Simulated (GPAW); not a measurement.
Two runs on GaN (F-43m).

```
Ga N
1.0
     0.00000    2.25350    2.25350
     2.25350    0.00000    2.25350
     2.25350    2.25350    0.00000
Ga N
1 1
Direct
  0.00000 0.00000 0.00000
  0.75000 0.75000 0.75000
```

The cell and positions are those that the Materials Project relaxed with its own functionals (PBE, PBE+U or r2SCAN), kept fixed. This is not the form that GaN usually takes at ambient conditions.

The first (GPAW, G0W0 on PBE, PAW, 6×6×6 mesh, 158 bands, screening to 210 eV, Godby-Needs plasmon pole) moved the gap on the mesh from 1.80 eV to 3.28 eV.

What gap does the second give (GPAW, one-shot PBE0 on PBE, PAW, 6×6×6 mesh, static)?

3.62 eV, that is +0.35 eV from the first. A hybrid holds a fixed share of exchange, and no screening is computed.

Measured cost of this study's runs, whether or not they are used above (GPAW, GaN, 2 atoms, cutoff 600 eV), all on 4 MPI ranks of Arm Neoverse V1, shared host:

| run | level | k-mesh | bands | screening cutoff | frequencies | wall time |
| --- | --- | --- | --- | --- | --- | --- |
| SCF | PBE | 10×10×10 | – | – | – | 4.8 s |
| states at fixed density | PBE | 6×6×6 | 350 | – | – | 6.1 s |
| G0W0 | PBE | 6×6×6 | 158 | 210 eV | plasmon pole | 82 s |
| hybrid levels | PBE0 on PBE | 6×6×6 | – | – | – | 4 s |

Each time is that of one step. Some steps read the files of earlier runs, which need not all be listed here.

[Paths, hosts, dates, memory and timing lines, banners, echoed tables and standing remarks are left out of the program output.]

[Logs are printed without paths, hosts, clocks, repeated set-up lines and the standing remarks that a program may print on its own settings, such as how far it seeks lower states.]

[Runs of the session that timed out or met a known fault of the program may be left out.]

[Hosts, paths, dates, database ids (printed as entryN), source tags and the programs' standing remarks are cut or masked in the printed files.]
